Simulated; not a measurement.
# The substitutional impurity Sb_S in FeAsS (P2_1/c) at charge +1, part 2 of 2

How does the lattice of FeAsS (P2_1/c) respond to Sb_S at charge +1, and which states lie at the filling edge? The model is a cell of 24 host atoms with 1 S taken out and 1 Sb put in.

Plane-wave PAW DFT, LDA; relaxation and single points of a defect supercell at fixed charge in a uniform background.

So far: The structure; Relaxation, LDA.

## (3) Levels and charges at this geometry

Level of this step: plane-wave PAW DFT, LDA; single point of a charged defect supercell on the structure relaxed with LDA; PAW set soft_1.

The relaxed structure is kept and the sampling changed to a 2×2×2 shifted mesh. This run also reports how far each state near the gap is spread, and the spin density at the nuclei.

The sampling is now a 2×2×2 shifted mesh.

qp1_M2.point/input.yaml reads:

```yaml
crystal:
  checkpoint: "../qp1_M2.relax.run"
  host: checkpoint
total_charge: 1
basis:
  ecutwfc: 420
  xc_grid: 2
hamiltonian:
  xc: lda
  pseudopotentials: { kind: paw, paw: { folder: soft_1 }, xc_functional: pbe }
kpoints:
  mp_grid: { grid: [2, 2, 2], shift: [0.5, 0.5, 0.5] }
magnetization:
  spin_polarized: true
  initial_magnetization: 2
  spin_locking: { lock_magnetization: hard }
scf:
  occupations: { method: fermi_dirac, width: 0.01 }
  max_iter: 60
output:
  forces: true
  eigenvalues: true
  charged_corrections:
    epsilon: [[21.97, 0.0, -0.06], [0.0, 24.24, 0.0], [-0.06, 0.0, 22.15]]
    static_epsilon: [[32.93, 0.0, -0.44], [0.0, 35.91, 0.0], [-0.44, 0.0, 34.34]]
    defect_position: [0.518712, 0.804266, 0.347379]
  eigenstates: { localisation: true }
  populations: true
  efg: {}
checkpoint:
  write: "../qp1_M2.point.run"
  compress: false
  write_wavefunctions: false
  write_every: 100000
```

On the command line:

```
dft run input.yaml --threads 4 --pin off --max-ram 15073MiB --backend cpu --events-out ev --progress --plain --runs-dir out
```

Numbers of over 12 decimals in the logs are rounded to 6 here.

Output:

```text
[...]
crystal.checkpoint: the structure is that of <dir>, a `relax` run, at its step 10: its result, under lda at a charge of 1 e; 24 atoms read, 3 with a starting moment; this run starts in the magnetic order that was found there; [...]
Sb: output.efg is read without spin–orbit coupling, which moves field gradients at and beside such atoms by some per cent and up to a factor of two; PAW files take it under magnetization.noncollinear and magnetization.spin_orbit
[...]
Crystal: 24 atoms, lattice volume = 324.920 Å³
Basis set: ecut = 420 eV, 6375 PW (Γ), exchange–correlation on 108×90×108 points (8 copies of the dense FFT grid, shifted against one another)
Bands: 184, of which v1, the nominal top of the filled ones, is band 152 counted from 1 (151 counted from 0)
Symmetry: 1 space group operations
[...]
k-points: 4 of 8 (time reversal used)
[...]
Starting moments: Σ|m| = 2 μB on 3 of 24 sites
[...]
SCF iter   1: F=—  HF=-85984.006227 eV  |F-HF|=—  |Δ(HF+E_count)|=         —  Δρ=3.66e-2 (↑3.48e-2 ↓3.66e-2)  dr2=2.15e1  dr2_m=5.72e-1  M=2.000 μB ∫|m|=2.385 μB  β_m=0.30  ethr=3.10e-3  ⟨swp⟩=6.8  Hψ=5781  notcnv=0  defer=4
[...]
SCF iter  18: F=-85999.659886 eV  HF=-85999.659886 eV  |F-HF|=7.80e-8  |Δ(HF+E_count)|=   4.53e-9  Δρ=2.55e-6 (↑2.06e-6 ↓2.55e-6)  dr2=7.90e-8  dr2_m=3.27e-10  M=2.000 μB ∫|m|=2.212 μB  ethr=1.65e-11  ⟨swp⟩=10.0  Hψ=8182  notcnv=0
SCF 1 converged in 18 iterations: F = -85999.659886 eV  dr2 = 7.90e-8
[...]
SCF converged after 18 iterations
[...]
Magnetization: 2.0000 μB (153.0000 up, 151.0000 down)
Absolute magnetization: 2.2173 μB (∫|ρ↑−ρ↓|, with the PAW one-centre terms)
[...]
Per-site moments (μB) at R_I (Å): [(0.259231, 0.862622), (0.165755, 0.881644), (0.095590, 0.882386), [... 21 left out ...]
Free energy (F): -85999.659886 eV
[...]
Internal energy: -85999.659205 eV  (E = F + TS)
E sigma→0 (E₀):  -85999.659546 eV
Entropy (-TS):   -0.000681 eV (-0.028 meV/atom)
Fermi energy:    14.739632 (↑ 15.102917, ↓ 14.664350) eV
[...]
--- Forces (eV/Å), atoms counted from 1 ---
  atom   1  Fe     0.07745415     0.03133182     0.14611658
  atom   2  Fe     0.03406198     0.02041029     0.06988381
  [... 3 atoms left out ...]
  atom   6  Fe     0.19498671     0.06900357     0.22074955
  [... 1 atom left out ...]
  atom   8  Fe    -0.10355788    -0.15217845    -0.12360724
  atom   9  As     0.10156528    -0.15729203     0.31784066
  [... 1 atom left out ...]
  atom  11  As     0.34082336     0.34084779     0.08839684
  [... 2 atoms left out ...]
  atom  14  As    -0.34237243     0.01565825    -0.20746688
  [... 4 atoms left out ...]
  atom  19  S      0.12280357    -0.11638211     0.40037282
  atom  20  S      0.09684165    -0.04099655     0.34578585
  atom  21  S     -0.17968224    -0.09258209    -0.45903102
  [... 2 atoms left out ...]
  atom  24  Sb    -0.62955632    -0.15027860    -0.00701417
  max |Σ_I F_I| component: 4.53e-5 eV/Å
--- PAW observables at the nuclei: V_zz in 10²¹ V/m², potentials from the cell's mean, atoms counted from 1 ---
  atom   1  Fe V_zz =    -7.260770   η = 0.7678   by run symmetry: allowed
            electrostatic potential = -3210.499084 V   contact ρ = 101569.739380 e/Å³   contact ρ_s (e/Å³): all electrons -0.138466, valence +0.516172
  [... 8 lines on atoms farther from the defect left out ...]
  atom   6  Fe V_zz =    +7.867847   η = 0.7122   by run symmetry: allowed
[...]
atom   8  Fe V_zz =    +8.481235   η = 0.4463   by run symmetry: allowed
[...]
atom   9  As V_zz =   +17.916666   η = 0.4447   by run symmetry: allowed
[...]
atom  11  As V_zz =    +9.852483   η = 0.4067   by run symmetry: allowed
[...]
atom  14  As V_zz =   -17.875102   η = 0.8726   by run symmetry: allowed
[...]
atom  19  S  V_zz =    -5.227451   η = 0.4393   by run symmetry: allowed
[...]
atom  20  S  V_zz =    -5.189698   η = 0.5055   by run symmetry: allowed
[...]
atom  21  S  V_zz =    -4.896557   η = 0.3245   by run symmetry: allowed
[...]
atom  24  Sb V_zz =   -27.805360   η = 0.6806   by run symmetry: allowed
[...]
F Makov-Payne    = n/a  (the rows are of the electrons' constant alone; dft place-levels tells what screens the charge)
[...]
--- Band table (eV; the first three rows and the last of 8) ---
[...]
[... further k-points left out ...]
--- Löwdin populations: 24 sites ---
  site symbol       q [e]    m [muB]
     0     Fe     15.7211     0.2811
     1     Fe     15.6719     0.1780
  [... 3 atoms left out ...]
     5     Fe     15.7107     0.5624
  [... 1 atom left out ...]
     7     Fe     15.7195     0.4909
     8     As     14.9983    -0.0008
  [... 1 atom left out ...]
    10     As     15.0757     0.0561
  [... 2 atoms left out ...]
    13     As     14.9997     0.0171
  [... 4 atoms left out ...]
    18      S      5.9108    -0.0025
    19      S      5.9238    -0.0037
    20      S      5.9030    -0.0058
  [... 2 atoms left out ...]
    23     Sb     14.6260     0.0733
  spilling = 0.008176 (of n_electrons = 304.000000)
```

The job ended after 100 s (4 threads of Arm Neoverse N1, shared host; peak memory 1.6 GiB; 6.4 min of CPU time).

The column dr2 measures how far the density is from self-consistency, as an energy; F and HF (Harris–Foulkes) agree once it is small.

Under LDA at a 2×2×2 shifted mesh the largest force component on this structure is 0.63 eV/Å, so it isn't at rest in these settings.

States next to the filling edge at the first k-point, on the run's own zero (eigenstates.tsv). The participation number counts the atoms that a state is spread over, of 24; bands count from 0.

```tsv
spin	band	energy (eV)	occupation	participation	largest share on	share
down	145	14.107	1.00	11.4	Fe4	0.15
down	146	14.234	1.00	15.3	Fe3	0.11
down	147	14.271	1.00	10.8	Fe2	0.15
down	148	14.386	1.00	12.0	Fe5	0.14
down	149	14.490	1.00	7.5	Fe7	0.24
down	150	14.544	1.00	12.9	Fe6	0.14
down	151	14.734	0.00	11.0	Fe1	0.19
down	152	15.005	0.00	7.0	Fe6	0.25
down	153	15.609	0.00	11.5	Fe2	0.15
down	154	15.774	0.00	14.3	Fe1	0.11
down	155	15.946	0.00	14.2	Fe5	0.13
up	147	14.145	1.00	13.2	Fe2	0.15
up	148	14.247	1.00	11.5	Fe5	0.13
up	149	14.364	1.00	8.5	Fe7	0.20
up	150	14.389	1.00	13.7	Fe7	0.11
up	151	14.430	1.00	14.5	Fe8	0.15
up	152	14.685	1.00	12.5	Fe1	0.16
up	153	15.427	0.00	12.2	Fe2	0.14
up	154	15.647	0.00	14.8	Fe2	0.10
up	155	15.831	0.00	14.6	Fe5	0.13
up	156	15.903	0.00	12.3	Fe5	0.18
up	157	15.941	0.00	13.0	Fe3	0.14
```

Under LDA at the first k-point of a 2×2×2 shifted mesh, the highest filled state is spin up, spread over 12 of 24 atoms, and the lowest empty one, 0.05 eV above it, is spin down, spread over 11 of 24 atoms.

Löwdin populations of the atoms near the centre, and their excess over far atoms of the same element, which can also hold differences between inequivalent host sites (the log counts sites from 0):

```tsv
atom	distance from the centre (Å)	electrons	excess
Sb24	0.15	14.626	-
Fe1	2.29	15.721	0.040
Fe6	2.32	15.711	0.030
Fe8	2.36	15.719	0.038
As11	2.58	15.076	0.109
As14	2.96	15.000	0.033
As9	2.99	14.998	0.032
S20	3.09	5.924	0.006
```

The largest moments in the atoms' spheres: Fe6 0.53, Fe8 0.46, Fe1 0.26, Fe2 0.17, Fe3 0.10, Fe5 0.08 μB.

Contact couplings A = (2/3) μ0 ge μB gN μN ρs / (2S h), for each element's most abundant magnetic isotope:

```tsv
atom	isotope	distance from the centre (Å)	contact spin density (e/Å³)	A (MHz)
As12	75As	4.44	0.373	21.2
Sb24	121Sb	0.15	0.174	13.9
As9	75As	2.99	-0.199	-11.3
As10	75As	3.24	-0.150	-8.5
As13	75As	4.42	-0.115	-6.5
As15	75As	3.22	-0.0793	-4.5
Fe8	57Fe	2.36	0.383	4.1
As14	75As	2.96	-0.0707	-4.0
S18	33S	3.43	0.0973	2.5
S17	33S	3.74	-0.0773	-2.0
```

## (4) A series in cutoff

qp1_M2.s0/input.yaml, as its differences from qp1_M2.point/input.yaml of step 3:

```diff
@@ -5,3 +5,3 @@
 basis:
-  ecutwfc: 420
+  ecutwfc: 200
   xc_grid: 2
@@ -26,7 +26,4 @@
     defect_position: [0.518712, 0.804266, 0.347379]
-  eigenstates: { localisation: true }
-  populations: true
-  efg: {}
 checkpoint:
-  write: "../qp1_M2.point.run"
+  write: "../qp1_M2.s0.run"
   compress: false
```

Single points on the same structure, on Arm Neoverse N1, shared host:

```tsv
setting	threads	energy less the last (eV)	largest force (eV/Å)	SCF cycles	time	peak memory (GiB)
200	4	149.3290	1.440	16	36 s	0.82
300	4	3.5020	0.615	19	62 s	1.1
520	4	0.0152	0.630	18	2.1 min	2.0
600	4	0.0080	0.630	19	2.6 min	2.4
700	4	0.0016	0.630	18	3 min	2.8
800	4	0.0000	0.630	18	3.8 min	3.3
```

From the caveats of place-levels on the LDA run of this state at a 2×2×2 shifted mesh, each cut to its opening words:

- charge +1 (2 μB): it parts from the run at its places by a charge that spreads by about 3.1 Å along one vector (1.2 Å or more is wide), by its potential at epsilon [[21.97, 0, [...]
- charge +1 (2 μB): the host's ions (past the first shell or, of a walk that freed a part, those that it held) aren't shown at rest: they stand up to 0.161 Å off their sites, 1.45 [...]
- charge +1 (2 μB): 3 of its atoms bear a moment where their sites in the host bear none, a quarter or more of an element's: the host was run without spin, so run it with spin
- charge +1 (2 μB): its displacements don't fall off away from the defect: farther atoms stand 0.064 Å off the host's places
- charge +1 (2 μB): it set out from the moments of a save, which an earlier run chose
- charge +1 (2 μB): its moments are held at its close (magnetization.spin_locking), by a field of 0.058 eV a Bohr magneton, and its energy and levels are of the state that this [...]

## (5) Results

| Property | Result |
| --- | --- |
| charge | +1 |
| total moment | 2.00 μB, locked in the input |
| energy gained in the first finished relaxation of this state as set up | 2.11 eV, from the randomly displaced start |
| largest displacement from the ideal sites | 0.22 Å |
| neighbours of Sb24 | Fe 2.33, Fe 2.34, Fe 2.43, As 2.47, As 2.89, As 3.07 Å |
| move of Sb24 off its site | 0.16 Å |
| highest filled state at the first k-point | spin up, spread over 12 of 24 atoms |
| lowest empty state at the first k-point | 0.05 eV above it, spin down, spread over 11 of 24 atoms |
| largest moment in an atom's sphere | 0.53 μB on Fe6 |

In words: At charge +1 the cell relaxes by 2.11 eV from its start (a figure that depends in part on that start) in its first finished relaxation; after the last one (LDA) atoms stand up to 0.22 Å from the ideal sites; at the first k-point the highest filled state is spread over 12 of 24 atoms and the lowest empty one lies 0.05 eV above it. place-levels (LDA) holds charge +1 at 2 μB (lowest) and 0 μB (0.02 eV over the lowest), and puts (+1/0) at -0.04 eV above the valence top, with a gap of 0.79 eV. The energy fell by 2.111 eV from the randomly displaced start; against the sites as typed, Fe8 ends farthest off, by 0.22 Å, once the mean shift is taken out. Against a neutral run at the same places, place-levels reads the difference in charge as wide (3.06 Å where it is widest against the cell, wide from 1.24 Å); the carrier so read can be that of either run. Keep in mind: the images are only 6.3 Å apart; LDA makes the gap too small and tends to spread out bound carriers; spin–orbit coupling, which can matter with heavy atoms, is left out; force components of up to 0.63 eV/Å remain in a run at the final settings.

[Logs are printed without paths, hosts, clocks, repeated set-up lines and the standing remarks that a program may print on its own settings, such as how far it seeks lower states.]

[Hosts, paths, dates, database ids (printed as entryN), source tags and the programs' standing remarks are cut or masked in the printed files.]

[A defect's name tells the site on which it was built; relaxed atoms can leave that site.]

[For some hosts the program warned that the k-mesh of the response run may be too coarse for force constants and the static dielectric constant; such warnings are not shown here.]
